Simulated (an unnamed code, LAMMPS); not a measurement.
**What do other settings change for aqueous Li+ and Br-, 4.3 mol of salt per kg of water at 280 K (202 atoms)?**

Density of this cell: 1.24 g/cm³. The cell holds 202 atoms: 64 O, 128 H, 5 Li and 5 Br. Cell: a = 12.847 Å, b = 12.847 Å, c = 12.847 Å, α = 90.0°, β = 90.0°, γ = 90.0°. 64 H2O, 5 Li+, 5 Br- placed at random, at 1.24 g/cm³; overlaps pushed apart, then 10 ps at 420 K with Joung-Cheatham ions (J. Phys. Chem. B 112, 9020 (2008)); SPC/E water (Berendsen, Grigera and Straatsma, J. Phys. Chem. 91, 6269 (1987)). Snapshot after 20 ps at 280 K and fixed volume.

Geometry: as built.

Reference run: Kohn-Sham DFT, PBE+D3(BJ), PAW (set soft_2), plane waves (unnamed code), cutoff 420 eV, Γ point, fixed occupations.

| Quantity | Value |
| --- | --- |
| r.m.s. force component | 0.5077 eV/Å |
| pressure | -2.379 GPa |
| gap (highest filled to lowest empty level) | 3.98 eV |
| SCF cycles | 9 |
| time | 15 s on 8 threads of Intel Xeon Platinum 8488C (Sapphire Rapids), shared host |

**Question.** The same geometry is run again with each of these changes. How far do the results move, and how long does each run take?
- functional LDA (no dispersion)
- support functions high
- cutoff 200 eV
- dispersion off

Each row is set against the plane-wave reference (Kohn-Sham DFT, PBE+D3(BJ), PAW (set soft_2), plane waves; r.m.s. force component 0.508 eV/Å). Energies are set beside the reference only for runs with its functional, potentials and electron count. The program adds a Pulay correction for the finite basis to its stress, so pressure follows the cutoff otherwise than in a code without one. Times are for 8 threads of Intel Xeon Platinum 8488C (Sapphire Rapids), shared host. The reference's time includes ELF and grids, which some other runs skip.

```tsv
run	Δ force, r.m.s. (meV/Å)	share of r.m.s. force (%)	Δ energy (meV/atom)	Δ pressure (GPa)	Δ gap (eV)	cycles	time	host memory (GiB)
reference	-	-	-	-	-	9	15 s	3.1
functional LDA (no dispersion)	174	34.4	-	-1.13	-0.344	9	14 s	2.9
support functions high	12.1	2.38	-5.72	-0.0712	7.0e-4	18	5.1 min	13
cutoff 200 eV	550	108	2165	-3.21	-0.323	11	7.1 s	1.4
dispersion off	2.67	0.527	-	0.680	0	9	12 s	3.1
```

Among the changes of functional, dispersion, potentials or spin set against this reference, functional LDA (no dispersion) moves the forces most, by 174 meV/Å r.m.s. (34 %). Among numerical settings the force difference runs from 12 meV/Å (support functions high) to 550 meV/Å (cutoff 200 eV). At 202 atoms the run with support functions high takes roughly 21 times the time of plane waves (whose run also made extra analyses, so the like-for-like ratio is larger), in 18 SCF cycles against 9. In energy the support functions at preset levels lie below plane waves at 420 eV. Their grid holds more waves than that cutoff, so part of the difference is likely the reference's own basis error. 

[Logs are printed without paths, hosts, clocks, repeated set-up lines and the standing remarks that a program may print on its own settings, such as how far it seeks lower states.]

[Hosts, paths, dates, database ids (printed as entryN), source tags and the programs' standing remarks are cut or masked in the printed files.]
